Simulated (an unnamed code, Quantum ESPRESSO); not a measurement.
# ZrS2 (P-3m1): Raman and infrared activity

Which lines does ZrS2 (P-3m1) show in Raman and infrared spectra?

Program: Quantum ESPRESSO 8.0 development, patched. Level of theory: DFT LDA, scalar-relativistic, plane waves, PseudoDojo norm-conserving pseudopotentials. Results are calculated unless marked as measured.

Experimental background.

For ZrS2, trigonal layered 1T (bulk crystal), “High temperature equilibrium of 3D and 2D chalcogenide perovskites” (2022, arxiv:2212.01429) quotes earlier work: lattice constant a 3.663 Å [Literature value quoted for comparison; measurement temperature not given]; lattice constant c 5.821 Å [Literature value quoted for comparison; measurement temperature not given].

For ZrS2, 1T octahedral layered (bulk crystal), “Stress-Tuned Optical Transitions in Layered 1T-MX2 (M= Hf, Zr, Sn; X= S, Se) Crystals” (2022, arxiv:2210.12074) quotes earlier work: band gap (fundamental indirect gap, quoted from earlier experiment) 1.68 eV [Literature value; other experiments cited in the same table give 1.70 and 1.78 eV.].

For ZrS2, 1T trigonal (phase I) (commercial powder at ambient conditions), “Deviatoric stress-induced metallization, layer reconstruction and collapse of van der Waals bonded zirconium disulfide” (2024, pmc:11193816) gives, by Raman scattering, 532 nm: Raman mode (Eg in-plane) 248.8 cm⁻¹; Raman mode (A1g out-of-plane) 332.7 cm⁻¹ [Overlaps with a broad neighbouring peak at 312.7 cm-1].

**1. Starting point**

The structure is trigonal, space group P-3m1 (No. 164). Conventional cell: a = 3.691 Å, b = 3.691 Å, c = 6.041 Å, α = 90.00°, β = 90.00°, γ = 120.00°. Zr has 6 S at 2.57 Å nearest. Nearest to S lie 3 Zr at 2.57 Å. Farther neighbours and most contacts between anions are not listed.

**2. A first look**

A cheap run with smearing and empty bands tells whether the crystal has a gap, which decides between fixed occupations and smearing later on.

The input, probe.in:

```
&control
   calculation = 'scf'
   prefix = 'x'
   outdir = './tmp'
   pseudo_dir = './pseudo'
   tprnfor = .true.
   tstress = .true.
   verbosity = 'high'
/
&system
   ibrav = 4
   celldm(1) = 6.97570204
   celldm(3) = 1.63653507
   nat = 3
   ntyp = 2
   ecutwfc = 70.0
   occupations = 'smearing'
   smearing = 'gaussian'
   degauss = 0.01
/
&electrons
   conv_thr = 1.0d-07
   mixing_beta = 0.7
   electron_maxstep = 100
/
ATOMIC_SPECIES
 Zr     91.2240  Zr.upf
 S      32.0600  S.upf
ATOMIC_POSITIONS crystal
 Zr     0.000000000   0.000000000   0.000000000
 S      0.666666670   0.333333330   0.762090030
 S      0.333333330   0.666666670   0.237909970
K_POINTS automatic
 6 6 4 0 0 0
```

Launch:

```console
> OMP_NUM_THREADS=1 mpirun -n 8 pw.x -nk 8 -in probe.in > probe.out
```

The program printed:

```text
[banners, grids, parts of the stress and lines that vanish by symmetry left out]
Program PWSCF v.8.0dev
     bravais-lattice index     =            4
     lattice parameter (alat)  =       6.9757  a.u.
[...]
kinetic-energy cutoff     =      70.0000  Ry
     charge density cutoff     =     280.0000  Ry
     scf convergence threshold =      1.0E-07
[...]
Exchange-correlation= SLA-PW-NOGX-NOGC
                           (   1   4   0   0   0   0   0)
[...]
12 Sym. Ops., with inversion, found
[...]
(     0          1          0      )
                  (     0          0          1      )
[...]
(  0.0000000  1.0000000  0.0000000 )
                  (  0.0000000  0.0000000  1.0000000 )
[...]
(    -1         -1          0      )
                  (     0          0         -1      )
[...]
(    -1          0          0      )
                  (     0          0          1      )
[...]
( -0.8660254 -0.5000000  0.0000000 )
                  (  0.0000000  0.0000000  1.0000000 )
[...]
number of k points=    24  Gaussian smearing, width (Ry)=  0.0100
[...]
End of self-consistent calculation
[...]
the Fermi energy is     6.7104 ev
!    total energy              =    -145.94275676 Ry
[...]
convergence has been achieved in  10 iterations
[...]
atom    1 type  1   force =     0.00000000    0.00000000    0.00000000
     atom    2 type  2   force =     0.00000000    0.00000000    0.01167560
     atom    3 type  2   force =    -0.00000000   -0.00000000   -0.01167560
[...]
Total force =     0.016512     Total SCF correction =     0.000148
[...]
total   stress  (Ry/bohr**3)                   (kbar)     P=      -44.55
[...]
XML data file, charge density, pseudopotentials, collected wavefunctions

   JOB DONE.
```

Run time: 6.9 s. Hardware: 8 MPI ranks of Intel Xeon at 2.70GHz, shared host; 53 s of CPU time.

Read from the output:

```yaml
volume_per_atom: 23.76 Å³
pressure: -4.455 GPa
gap_on_the_k_mesh: 0.9484 eV
```

A gap of 0.95 eV opens on this mesh, so the crystal is taken as an insulator; the start stands at -4.5 GPa.

**3. Relaxing the cell and atoms**

The harmonic expansion starts where the forces on the atoms vanish, and stress shifts the frequencies, so cell and atoms are relaxed with tight thresholds.

The input, relax.in:

```
&control
   calculation = 'vc-relax'
   prefix = 'x'
   outdir = './tmp'
   pseudo_dir = './pseudo'
   tprnfor = .true.
   tstress = .true.
   forc_conv_thr = 2.0d-05
   etot_conv_thr = 1.0d-07
   nstep = 40
/
&system
   ibrav = 4
   celldm(1) = 6.97570204
   celldm(3) = 1.63653507
   nat = 3
   ntyp = 2
   ecutwfc = 70.0
   occupations = 'fixed'
   nbnd = 14
/
&electrons
   conv_thr = 1.0d-11
   mixing_beta = 0.7
   electron_maxstep = 100
/
&ions
/
&cell
   press_conv_thr = 0.2
/
ATOMIC_SPECIES
 Zr     91.2240  Zr.upf
 S      32.0600  S.upf
ATOMIC_POSITIONS crystal
 Zr     0.000000000   0.000000000   0.000000000
 S      0.666666670   0.333333330   0.762090030
 S      0.333333330   0.666666670   0.237909970
K_POINTS automatic
 9 9 6 0 0 0
```

Launch:

```console
> OMP_NUM_THREADS=1 mpirun -n 8 pw.x -nk 8 -in relax.in > relax.out
```

The program printed:

```text
[banners, grids, parts of the stress and lines that vanish by symmetry left out]
[banner, memory and clock lines left out]
Program PWSCF v.8.0dev

[...]
kinetic-energy cutoff     =      70.0000  Ry
     charge density cutoff     =     280.0000  Ry
     scf convergence threshold =      1.0E-11
[...]
energy convergence thresh.=      1.0E-07
     force convergence thresh. =      2.0E-05
     press convergence thresh. =      2.0E-01
     Exchange-correlation= SLA-PW-NOGX-NOGC
                           (   1   4   0   0   0   0   0)
[...]
12 Sym. Ops., with inversion, found
[...]
number of k points=    62
[...]
End of self-consistent calculation
[...]
highest occupied, lowest unoccupied level (ev):     6.2736    7.2085
!    total energy              =    -145.94344599 Ry
[...]
convergence has been achieved in  14 iterations
[...]
atom    1 type  1   force =     0.00000000    0.00000000    0.00000000
     atom    2 type  2   force =     0.00000000   -0.00000000    0.01128981
     atom    3 type  2   force =    -0.00000000   -0.00000000   -0.01128981
     Total force =     0.015966     Total SCF correction =     0.000003
[...]
total   stress  (Ry/bohr**3)                   (kbar)     P=      -45.12
[...]
number of bfgs steps    =   0
[...]
CELL_PARAMETERS (alat=  6.97570204)
[...]
ATOMIC_POSITIONS (crystal)
Zr               0.0000000000        0.0000000000        0.0000000000
S                0.6666666700        0.3333333300        0.7630789779
S                0.3333333300        0.6666666700        0.2369210221
[...]
New effective cutoffs (rho, wfc):  284.55   71.23
[...]
End of self-consistent calculation
[...]
highest occupied, lowest unoccupied level (ev):     6.5416    7.4767
!    total energy              =    -145.94619038 Ry
[...]
convergence has been achieved in  11 iterations
[...]
atom    1 type  1   force =     0.00000000   -0.00000000   -0.00000000
     atom    2 type  2   force =    -0.00000000   -0.00000000   -0.00106513
     atom    3 type  2   force =     0.00000000    0.00000000    0.00106513
     Total force =     0.001506     Total SCF correction =     0.000006
[...]
total   stress  (Ry/bohr**3)                   (kbar)     P=      -22.00
[...]
number of bfgs steps    =   1
[...]
CELL_PARAMETERS (alat=  6.97570204)
[...]
ATOMIC_POSITIONS (crystal)
Zr               0.0000000000       -0.0000000000        0.0000000000
[...]
New effective cutoffs (rho, wfc):  289.64   72.51
[...]
End of self-consistent calculation
[...]
highest occupied, lowest unoccupied level (ev):     6.8044    7.7201
!    total energy              =    -145.94711645 Ry
[...]
convergence has been achieved in  11 iterations
[...]
atom    1 type  1   force =    -0.00000000    0.00000000    0.00000000
     atom    2 type  2   force =     0.00000000    0.00000000   -0.01077122
     atom    3 type  2   force =    -0.00000000    0.00000000    0.01077122
     Total force =     0.015233     Total SCF correction =     0.000003
[...]
total   stress  (Ry/bohr**3)                   (kbar)     P=       -0.86
[...]
number of bfgs steps    =   2
[...]
CELL_PARAMETERS (alat=  6.97570204)
[...]
ATOMIC_POSITIONS (crystal)
[...]
total   stress  (Ry/bohr**3)                   (kbar)     P=       -0.39
[...]
number of bfgs steps    =  10
[...]
highest occupied, lowest unoccupied level (ev):     8.1897    8.6557
!    total energy              =    -145.94957102 Ry
[...]
convergence has been achieved in   7 iterations
[...]
Total force =     0.004109     Total SCF correction =     0.000003
[...]
total   stress  (Ry/bohr**3)                   (kbar)     P=       -1.15
[...]
number of bfgs steps    =  11
[...]
highest occupied, lowest unoccupied level (ev):     8.1185    8.6239
!    total energy              =    -145.94962870 Ry
[...]
convergence has been achieved in   8 iterations
[...]
Total force =     0.000309     Total SCF correction =     0.000001
[...]
total   stress  (Ry/bohr**3)                   (kbar)     P=       -0.36
[...]
number of bfgs steps    =  12
[...]
New effective cutoffs (rho, wfc):  316.02   79.90
[...]
highest occupied, lowest unoccupied level (ev):     8.1227    8.6282
!    total energy              =    -145.94962892 Ry
[...]
convergence has been achieved in   8 iterations
[...]
atom    2 type  2   force =     0.00000000    0.00000000    0.00001909
     atom    3 type  2   force =    -0.00000000   -0.00000000   -0.00001909
     Total force =     0.000027     Total SCF correction =     0.000000
[...]
total   stress  (Ry/bohr**3)                   (kbar)     P=       -0.04
[...]
number of bfgs steps    =  13
[...]
CELL_PARAMETERS (alat=  6.97570204)
[...]
ATOMIC_POSITIONS (crystal)
[...]
New effective cutoffs (rho, wfc):  316.00   79.90
[...]
End of self-consistent calculation
[...]
highest occupied, lowest unoccupied level (ev):     8.1223    8.6280
!    total energy              =    -145.94962892 Ry
[...]
convergence has been achieved in   8 iterations
[...]
atom    1 type  1   force =     0.00000000    0.00000000   -0.00000000
     atom    2 type  2   force =    -0.00000000    0.00000000   -0.00000086
     atom    3 type  2   force =     0.00000000   -0.00000000    0.00000086
     Total force =     0.000001     Total SCF correction =     0.000000
[...]
total   stress  (Ry/bohr**3)                   (kbar)     P=       -0.00
[...]
bfgs converged in  15 scf cycles and  14 bfgs steps
[...]
End of BFGS Geometry Optimization
     Final enthalpy           =    -145.9496289217 Ry
     File ./tmp/x.bfgs deleted, as requested
[...]
CELL_PARAMETERS (alat=  6.97570204)
[...]
ATOMIC_POSITIONS (crystal)
[...]
S                0.6666666700        0.3333333300        0.7431057266
S                0.3333333300        0.6666666700        0.2568942734
[...]
Final scf calculation at the relaxed structure.
[...]
kinetic-energy cutoff     =      70.0000  Ry
     charge density cutoff     =     280.0000  Ry
     scf convergence threshold =      1.0E-13
[...]
press convergence thresh. =      2.0E-01
     Exchange-correlation= SLA-PW-NOGX-NOGC
                           (   1   4   0   0   0   0   0)
[...]
12 Sym. Ops., with inversion, found
[...]
number of k points=    62
[...]
End of self-consistent calculation
[...]
highest occupied, lowest unoccupied level (ev):     8.1223    8.6280
!    total energy              =    -145.94961937 Ry
[...]
convergence has been achieved in  20 iterations
[...]
atom    1 type  1   force =     0.00000000    0.00000000   -0.00000000
     atom    2 type  2   force =     0.00000000    0.00000000   -0.00000128
     atom    3 type  2   force =    -0.00000000   -0.00000000    0.00000128
     Total force =     0.000002     Total SCF correction =     0.000000
[...]
total   stress  (Ry/bohr**3)                   (kbar)     P=        0.02
[...]
XML data file, charge density, pseudopotentials, collected wavefunctions
```

Elapsed: 3.8 min, on 8 MPI ranks.

Step by step:

```
step  energy less that of the first step (eV)  largest force (eV/Å)  volume (Å³)
   1                                   0.0000                0.2903        71.29
   2                                  -0.0373                0.0274        69.66
   3                                  -0.0499                0.2769        68.13
   4                                  -0.0533                0.2645        67.80
   5                                  -0.0573                0.2173        67.48
   6                                  -0.0617                0.1438        67.02
   7                                  -0.0654                0.0431        66.34
   8                                  -0.0675                0.0142        65.81
   9                                  -0.0713                0.0728        64.97
  10                                  -0.0763                0.1141        63.94
  11                                  -0.0811                0.1247        62.74
  12                                  -0.0833                0.0747        63.03
  13                                  -0.0841                0.0056        63.31
  14                                  -0.0841                0.0005        63.29
  15                                  -0.0841                0.0000        63.29
  16                                  -0.0840                0.0000        63.29
```

```
conventional cell, symmetrised  before  after   change
                         a (Å)   3.691  3.596   -2.6 %
                         b (Å)   3.691  3.596   -2.6 %
                         c (Å)   6.041  5.652   -6.4 %
              volume (Å³/atom)   23.76  21.10  -11.2 %
```

The atoms that moved most (Å, as changes of fractional coordinates times the final cell):

```
atom     dx     dy      dz  length
  S3  0.000  0.000   0.107   0.107
  S2  0.000  0.000  -0.107   0.107
```

Final coordinates:

```
CELL_PARAMETERS angstrom
3.59593 0.00000 0.00000
-1.79797 3.11417 0.00000
0.00000 0.00000 5.65217
ATOMIC_POSITIONS crystal
Zr 0.00000 0.00000 0.00000
S 0.66667 0.33333 0.74311
S 0.33333 0.66667 0.25689
```

The last row of the table of steps is pw.x's closing run on a basis chosen anew for the final cell, so its energy can jump.

Read from the output:

| Item | Value |
| --- | --- |
| volume per atom | 21.10 Å³ |
| pressure | 0.001333 GPa |
| gap on the k-mesh | 0.5057 eV |

The volume changes by -11.2 % from the cell with which this run began.

**4. Ground state**

Perturbation theory inherits every error of the wavefunctions, so the threshold is set near the limit of the arithmetic. With a gap, occupations are fixed, which also allows the response to an electric field.

The input, scf.in:

```
&control
   calculation = 'scf'
   prefix = 'x'
   outdir = './tmp'
   pseudo_dir = './pseudo'
   tprnfor = .true.
   tstress = .true.
/
&system
   ibrav = 4
   celldm(1) = 6.79532287
   celldm(3) = 1.57182422
   nat = 3
   ntyp = 2
   ecutwfc = 70.0
   occupations = 'fixed'
   nbnd = 14
/
&electrons
   conv_thr = 1.0d-12
   mixing_beta = 0.7
   electron_maxstep = 100
/
ATOMIC_SPECIES
 Zr     91.2240  Zr.upf
 S      32.0600  S.upf
ATOMIC_POSITIONS crystal
 Zr     0.000000000   0.000000000   0.000000000
 S      0.666666667   0.333333333   0.743105727
 S      0.333333333   0.666666667   0.256894273
K_POINTS automatic
 9 9 6 0 0 0
```

Launch:

```console
> OMP_NUM_THREADS=1 mpirun -n 8 pw.x -nk 8 -in scf.in > scf.out
```

The program printed:

```text
[banners, grids, parts of the stress and lines that vanish by symmetry left out]
[banner, memory and clock lines left out]
Program PWSCF v.8.0dev

[...]
kinetic-energy cutoff     =      70.0000  Ry
     charge density cutoff     =     280.0000  Ry
     scf convergence threshold =      1.0E-12
[...]
Exchange-correlation= SLA-PW-NOGX-NOGC
                           (   1   4   0   0   0   0   0)
[...]
12 Sym. Ops., with inversion, found
[...]
number of k points=    62
[...]
End of self-consistent calculation
[...]
highest occupied, lowest unoccupied level (ev):     8.1223    8.6280
!    total energy              =    -145.94961937 Ry
[...]
convergence has been achieved in  18 iterations
[...]
atom    1 type  1   force =     0.00000000    0.00000000    0.00000000
     atom    2 type  2   force =     0.00000000   -0.00000000   -0.00000120
     atom    3 type  2   force =     0.00000000    0.00000000    0.00000120
     Total force =     0.000002     Total SCF correction =     0.000001
[...]
total   stress  (Ry/bohr**3)                   (kbar)     P=        0.02
[...]
XML data file, charge density, pseudopotentials, collected wavefunctions
```

Run time: 28 s. Hardware: 8 MPI ranks.

The cell stands at 0.0013 GPa, close enough for phonons.

[end of part 1 of 3]

[Host names and launcher messages were left out of these logs when they were recorded.]

[Logs are printed without paths, hosts, clocks, repeated set-up lines and the standing remarks that a program may print on its own settings, such as how far it seeks lower states.]

[Hosts, paths, dates, database ids (printed as entryN), source tags and the programs' standing remarks are cut or masked in the printed files.]
